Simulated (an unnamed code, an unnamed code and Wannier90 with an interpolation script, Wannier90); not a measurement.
An input for the unnamed code (MgTePb2O6 (Elpasolite)):

```yaml
crystal:
  lattice:
    - [0.0, 3.9919, 3.9919]
    - [3.9919, 0.0, 3.9919]
    - [3.9919, 3.9919, 0.0]
  atoms:
    - { symbol: Mg, position: [0.0, 0.0, 0.0] }
    - { symbol: Te, position: [0.5, 0.5, 0.5] }
    - { symbol: Pb, position: [0.25, 0.25, 0.25] }
    - { symbol: Pb, position: [0.75, 0.75, 0.75] }
    - { symbol: O, position: [0.7393, 0.2607, 0.2607] }
    - { symbol: O, position: [0.2607, 0.7393, 0.2607] }
    - { symbol: O, position: [0.2607, 0.7393, 0.7393] }
    - { symbol: O, position: [0.7393, 0.2607, 0.7393] }
    - { symbol: O, position: [0.2607, 0.2607, 0.7393] }
    - { symbol: O, position: [0.7393, 0.7393, 0.2607] }
kpoints:
  mp_grid: { grid: [4, 4, 4] }
hamiltonian:
  xc: lda
scf:
  occupations: { method: fixed }
  n_extra_bands: 67
output:
  wannier:
    kmesh: [8, 8, 8]
    projections: [{ species: O, l: p, shell: 2 }, { species: Pb, l: p, shell: 6 }]
    minimise: true
    write_hr: true
    seedname: w
    conv_tol: 1.0e-06
    max_iter: 20000
    stability_check: false
    disentanglement:
      window: [4.98, 20.0]
      frozen_window: [4.98, 15.31]
      conv_tol: 1.0e-08
```

```sh
dft run input.yaml --threads 8 --pin off --max-ram 18432MiB --backend cpu --events-out ev --progress --plain --runs-dir out
```

How long will it take on 8 threads of Arm Neoverse N1, shared host, and how much memory?

It took 47 s; on shared hardware allow 23 s to 94 s. Peak host memory was 3.2 GiB.

[Paths, hosts, dates, memory and timing lines, banners, echoed tables and standing remarks are left out of the program output.]

[Logs are printed without paths, hosts, clocks, repeated set-up lines and the standing remarks that a program may print on its own settings, such as how far it seeks lower states.]

[Runs of the session that timed out or met a known fault of the program may be left out.]

[Hosts, paths, dates, database ids (printed as entryN), source tags and the programs' standing remarks are cut or masked in the printed files.]
